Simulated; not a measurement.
# The substitutional impurity Zr_Si in Si3N4 (P6_3/m) at charge 0, part 2 of 2

How does the lattice of Si3N4 (P6_3/m) respond to Zr_Si at charge 0, and which states lie at the filling edge? The model is a cell of 126 host atoms with 1 Si taken out and 1 Zr put in.

Plane-wave PAW DFT, PBEsol; relaxation and single points of a defect supercell.

So far: Starting point; Relaxation, PBEsol.

### Step 3. Levels and charges at this geometry

Level of this step: plane-wave PAW DFT, PBEsol; single point of a neutral defect supercell on the structure relaxed with PBEsol; PAW set soft_1.

The relaxed structure is kept and the sampling changed to a 2×2×2 shifted mesh. This run also reports how far each state near the gap is spread.

The sampling is now a 2×2×2 shifted mesh.

Input file q0.point/input.yaml:

```yaml
crystal:
  checkpoint: "../q0.relax.run"
  host: checkpoint
basis:
  ecutwfc: 420
  xc_grid: 2
hamiltonian:
  xc: pbesol
  pseudopotentials: { kind: paw, paw: { folder: soft_1 }, xc_functional: pbe }
kpoints:
  mp_grid: { grid: [2, 2, 2], shift: [0.5, 0.5, 0.5] }
scf:
  occupations: { method: fermi_dirac, width: 0.01 }
  max_iter: 60
output:
  forces: true
  eigenvalues: true
  charged_corrections:
    epsilon: [4.29, 4.29, 4.37]
    static_epsilon: [8.29, 8.29, 8.25]
    defect_position: [0.352834, 0.473222, 0.583333]
  eigenstates: { localisation: true }
  populations: true
  band_densities: [{ bands: [v1, v1] }, { bands: [c1, c1] }]
  write_density: true
  write_potential: true
  volumetric_format: npy
  elf: true
checkpoint:
  read: "../q0.relax.run"
  write: "../q0.point.run"
  compress: false
  write_wavefunctions: false
  write_every: 100000
```

The run is started by

```sh
> dft run input.yaml --threads 4 --pin off --max-ram 15073MiB --backend cpu --events-out ev --progress --plain --runs-dir out
```

Numbers of over 12 decimals in the logs are rounded to 6 here.

The program printed:

```text
[...]
crystal.checkpoint: the structure is that of <dir>, a `relax` run, at its step 6: its result, under pbesol at a charge of 0 e; 126 atoms read, 0 with a starting moment; crystal.structure_sha256 for this input is
[...]
Crystal: 126 atoms, lattice volume = 1318.628 Å³
Basis set: ecut = 420 eV, 25805 PW (Γ), exchange–correlation on 180×180×120 points (8 copies of the dense FFT grid, shifted against one another)
Bands: 418, of which v1, the nominal top of the filled ones, is band 292 counted from 1 (291 counted from 0)
Symmetry: 1 space group operations
[...]
k-points: 4 of 8 (time reversal used)
[...]
Stability of the state it starts from, as read at its close in the unpolarized treatment: not read negative (Ritz values of 1 − χ₀K, real part plus size of imaginary part, from 1.1 to 1.7, by its mixing steps under no symmetry)
[...]
iter 1 solved again at ethr=4.48e-8 eV; its pass at ethr=3.10e-3 eV (dr2=2.62e-4 eV) is discarded
[...]
SCF iter   4: F=-64470.491245 eV  HF=-64470.491245 eV  |F-HF|=2.28e-8  |Δ(HF+E_count)|=   4.31e-8  Δρ=1.11e-6  dr2=2.65e-8  ethr=1.71e-11  ⟨swp⟩=13.5  Hψ=11500  notcnv=0
SCF 1 converged in 4 iterations: F = -64470.491245 eV  dr2 = 2.65e-8
[...]
SCF converged after 4 iterations
Free energy (F): -64470.491245 eV
[...]
Internal energy: -64470.491245 eV  (E = F + TS)
E sigma→0 (E₀):  -64470.491245 eV
Fermi energy:    9.962066 eV
[...]
--- Forces (eV/Å), atoms counted from 1 ---
  atom   1  Si     0.00082517    -0.00178509     0.00101143
  atom   2  Si     0.00200044     0.00073409     0.00132112
  [... 41 atoms left out ...]
  atom  44  Zr    -0.01890527     0.01061611    -0.00087390
  [... 11 atoms left out ...]
  atom  56  Si     0.00487588     0.00250281    -0.00112952
  [... 5 atoms left out ...]
  atom  62  N      0.00150095    -0.00951855    -0.00193123
  [... 4 atoms left out ...]
  atom  67  N      0.00182815     0.00132266    -0.00341155
  [... 3 atoms left out ...]
  atom  71  N     -0.00442478    -0.00051340    -0.00166268
  [... 11 atoms left out ...]
  atom  83  N     -0.00108056    -0.00452904     0.00162053
  [... 2 atoms left out ...]
  atom  86  Si     0.00151137    -0.00031645     0.00109088
  [... 4 atoms left out ...]
  atom  91  Si     0.00181338     0.00124993     0.00030311
  [... 21 atoms left out ...]
  atom 113  N     -0.00120831    -0.00062543     0.00023246
  [... 13 atoms left out ...]
  max |Σ_I F_I| component: 2.58e-5 eV/Å
--- Band table (eV) ---
[...]
[... further k-points left out ...]
--- Löwdin populations: 126 sites ---
  site symbol       q [e]
     0     Si      2.6426
     1     Si      2.6630
  [... 41 atoms left out ...]
    43     Zr     10.8149
  [... 11 atoms left out ...]
    55     Si      2.6587
  [... 5 atoms left out ...]
    61      N      5.8663
  [... 4 atoms left out ...]
    66      N      5.8516
  [... 3 atoms left out ...]
    70      N      5.8480
  [... 11 atoms left out ...]
    82      N      5.8886
  [... 2 atoms left out ...]
    85     Si      2.6630
  [... 4 atoms left out ...]
    90     Si      2.6522
  [... 21 atoms left out ...]
   112      N      5.8480
  [... 13 atoms left out ...]
  spilling = 0.013817 (of n_electrons = 584.000000)
--- Band densities, each state counted as filled ---
  window                                       electrons  max residual (eV)  cut levels
  bands: [v1, v1]                               2.000000             2.4e-9           0
  bands: [c1, c1]                               2.000000             7.1e-5           0
```

The job ended after 3.9 min (4 threads of Intel Xeon Platinum 8259CL at 2.50GHz (Skylake/Cascade Lake), shared host; peak memory 9 GiB).

Under PBEsol at a 2×2×2 shifted mesh the largest force component on this structure is 0.02 eV/Å.

States next to the filling edge at the first k-point, on the run's own zero (eigenstates.tsv). The participation number counts the atoms that a state is spread over, of 126; bands count from 0.

```
spin  band  energy (eV)  occupation  participation  largest share on  share
both   286        7.760        2.00           68.6               N62   0.04
both   287        7.790        2.00           54.5               N62   0.07
both   288        7.899        2.00           30.5               N62   0.09
both   289        7.915        2.00           30.2               N22   0.07
both   290        7.988        2.00           70.4               N62   0.05
both   291        8.036        2.00           58.8               N19   0.04
both   292       11.797        0.00            4.6              Zr44   0.45
both   293       12.142        0.00            6.0              Zr44   0.38
both   294       12.484        0.00           12.9              Zr44   0.24
both   295       12.819        0.00           91.8              Zr44   0.03
both   296       12.898        0.00           54.1              Zr44   0.10
```

Under PBEsol at the first k-point of a 2×2×2 shifted mesh, the highest filled state is spread over 59 of 126 atoms, and the lowest empty one, 3.76 eV above it, is spread over 5 of 126 atoms.

Valence electrons by atom (Löwdin), nearest atoms first, with the excess over far atoms of the same element, which can also hold differences between inequivalent host sites (the log counts sites from 0):

```csv
atom,distance from the centre (Å),electrons,excess
Zr44,0.14,10.815,-
N67,1.87,5.852,-0.054
N62,2.02,5.866,-0.039
N113,2.02,5.848,-0.058
N71,2.03,5.848,-0.058
Si86,2.96,2.663,0.020
N83,2.96,5.889,-0.017
Si2,2.96,2.663,0.020
```

Smooth density of the highest filled band in the ab plane at fractional z = 0.583, through the centre, with atoms of Si and Zr and N within 0.45 Å of it.

Values in units of 1e-2 Å⁻³, 13 rows by 16 columns, each cell a mean:
```
0.0 0.0 0.0 0.0 0.0 0.0 0.0 0.0 0.0 0.0 0.3 0.1 0.0 0.0 0.0 0.0
0.0 0.0 0.0 0.0 0.1 0.0 0.0 0.0 0.0 0.0 0.0 0.0 0.0 0.0 0.3 0.2
0.0 0.0 0.0 0.7 0.7 0.1 0.0 0.0 0.3 0.6 0.1 0.0 0.0 0.3 1.1 0.1
0.2 0.0 0.0 0.3 0.3 0.0 0.0 0.3 0.9 0.3 0.0 0.0 0.0 0.4 0.2 0.0
0.6 0.0 0.0 0.0 0.0 0.0 0.0 0.0 0.0 0.0 0.0 0.0 0.0 0.0 0.0 0.4
0.0 0.0 0.0 0.1 0.1 0.0 0.0 0.0 0.0 0.0 0.0 0.0 0.0 0.0 0.0 0.0
0.0 0.0 0.1 1.0 0.2 0.1 0.1 0.0 0.3 0.4 0.1 0.0 0.0 0.1 0.2 0.2
0.0 0.0 0.4 0.9 0.0 0.1 0.0 0.0 0.2 0.5 0.0 0.0 0.1 1.1 0.9 0.1
0.0 0.0 0.1 0.0 0.1 1.2 0.1 0.0 0.0 0.0 0.0 0.0 0.1 0.1 0.0 0.0
0.0 0.0 0.0 0.0 0.2 0.5 0.0 0.0 0.0 0.0 0.0 0.0 0.0 0.0 0.0 0.0
0.0 0.0 0.0 0.0 0.1 0.0 0.0 0.0 0.3 0.6 0.1 0.0 0.0 0.0 0.4 0.1
0.0 0.0 0.3 0.5 0.2 0.0 0.0 0.1 0.9 0.3 0.0 0.0 0.0 0.1 1.1 0.4
0.0 0.0 0.5 0.2 0.0 0.0 0.0 0.1 0.2 0.0 0.5 0.2 0.0 0.0 0.2 0.0
```
Columns run along a (13.2 Å), rows up along b (13.2 Å). Atoms in or near the plane, at fractional coordinates: Si at (0.02, 0.81), Zr at (0.36, 0.48), Si at (0.69, 0.14), Si at (0.19, 0.20), Si at (0.53, 0.88), Si at (0.86, 0.55), Si at (0.12, 0.65), Si at (0.46, 0.31), Si at (0.79, 0.98), N at (0.00, 0.67), N at (0.33, 0.31), N at (0.67, 0.00), N at (0.20, 0.46), N at (0.55, 0.12) and more.

Smooth density of the lowest empty band in the ab plane at fractional z = 0.583, through the centre, with atoms of Si and Zr and N within 0.45 Å of it.

Ten steps, logarithmic in the rise over the least value, from '0' (0.00 Å⁻³) to '9' (0.55 Å⁻³), each cell a mean:
```
0000000000000000000000011000000000000
0000000000000000000000000000000000000
0000000000000000000001100000000000000
0000000000000000000122100000000000000
0000000000000000000122000000000000000
0000000000000000000121000000000000000
0000000000000000002330000000000000000
0000000000000000001222210000000000000
0000000000000000245544210000000000000
0000000000000004677653100000000000000
0000011221013248987532000100000000000
0000123442046679864210000000000000000
0000123541257765210000000000000000000
0000014523799665320001000000000000000
0000133125786133210011000000000000000
0000110024430111000110000000000000000
0000000001233543101100000000000000000
0000000013322443100000000000000000000
0000000022101221000000000000000000000
0000000000000000000000000000000000000
0000000000000000000000000000000000000
0000000000000000000000000000000000000
0000000000000000000000000000000000000
0000000000000000000000000000000000000
```
Columns run along a (13.2 Å), rows up along b (13.2 Å). Atoms in or near the plane, at fractional coordinates: Si at (0.02, 0.81), Zr at (0.36, 0.48), Si at (0.69, 0.14), Si at (0.19, 0.20), Si at (0.53, 0.88), Si at (0.86, 0.55), Si at (0.12, 0.65), Si at (0.46, 0.31), Si at (0.79, 0.98), N at (0.00, 0.67), N at (0.33, 0.31), N at (0.67, 0.00), N at (0.20, 0.46), N at (0.55, 0.12) and more.

Valence density in the ab plane at fractional z = 0.583, through the centre, with atoms of Si and Zr and N within 0.45 Å of it. It is the smooth field of the valence electrons, not physical close to the nuclei.

Ten even steps from '0' (0.0 e/Å³) to '9' (4.0 e/Å³), each cell a mean:
```
0000000000000000000001267521000000000
0000000000000000000001221100000000000
0000000000000000000000000000000000000
0000000012210000000011100000000023321
0000000257620000001244200000001378621
1110001477310000002787200000002575210
4321012331000000013652000000001110012
8631001100000000001110000000000000026
6310000000000000000000000000000000257
1000000000000000000000000000000001222
0000000000000122100000000000000000000
0000000232113797200012321000000011100
0000014785248996100268620000000245310
0000026752147741001476300000001588310
0000012100012210001221000000002663100
0000000000136631000100000000001110000
0000000001378631000000000000000000000
0000000002454210000000000000000000000
0000000001110000000000000000000000000
0000000011000000000123210000000001221
0000001332100000001577410000000037851
0000014774100000013774210110000267520
0000027751000000001210012431001232100
0000012210000000000000137852100100000
```
Columns run along a (13.2 Å), rows up along b (13.2 Å). Atoms in or near the plane, at fractional coordinates: Si at (0.02, 0.81), Zr at (0.36, 0.48), Si at (0.69, 0.14), Si at (0.19, 0.20), Si at (0.53, 0.88), Si at (0.86, 0.55), Si at (0.12, 0.65), Si at (0.46, 0.31), Si at (0.79, 0.98), N at (0.00, 0.67), N at (0.33, 0.31), N at (0.67, 0.00), N at (0.20, 0.46), N at (0.55, 0.12) and more.

### Step 4. Outcome

| Item | Value |
| --- | --- |
| charge | 0 |
| total moment | none, the run has no spin polarisation |
| energy gained in the first finished relaxation of this state as set up | 9.18 eV, from the randomly displaced start |
| largest displacement from the ideal sites | 0.29 Å |
| neighbours of Zr44 | N 1.98, N 1.98, N 1.99, N 2.02, N 2.82, Si 2.97, Si 2.97, Si 3.00 Å |
| move of Zr44 off its site | 0.14 Å |
| highest filled state at the first k-point | spread over 59 of 126 atoms |
| lowest empty state at the first k-point | 3.76 eV above it, spread over 5 of 126 atoms |

At charge 0 the cell relaxes by 9.18 eV from its start (a figure that depends in part on that start) in its first finished relaxation; after the last one (PBEsol) atoms stand up to 0.29 Å from the ideal sites; at the first k-point the highest filled state is spread over 59 of 126 atoms and the lowest empty one lies 3.76 eV above it. place-levels (PBEsol) holds charge 0 at 0 μB, and puts (+1/0) at 0.00 eV (with band filling) and (0/−1) at 3.62 eV above the valence top, with a gap of 4.19 eV. The energy fell by 9.183 eV from the randomly displaced start; against the sites as typed, N62 ends farthest off, by 0.29 Å, once the mean shift is taken out. Limits: the images are only 8.7 Å apart; PBEsol makes the gap too small and tends to spread out bound carriers.

[Logs are printed without paths, hosts, clocks, repeated set-up lines and the standing remarks that a program may print on its own settings, such as how far it seeks lower states.]

[Hosts, paths, dates, database ids (printed as entryN), source tags and the programs' standing remarks are cut or masked in the printed files.]

[A defect's name tells the site on which it was built; relaxed atoms can leave that site.]

[For some hosts the program warned that the k-mesh of the response run may be too coarse for force constants and the static dielectric constant; such warnings are not shown here.]
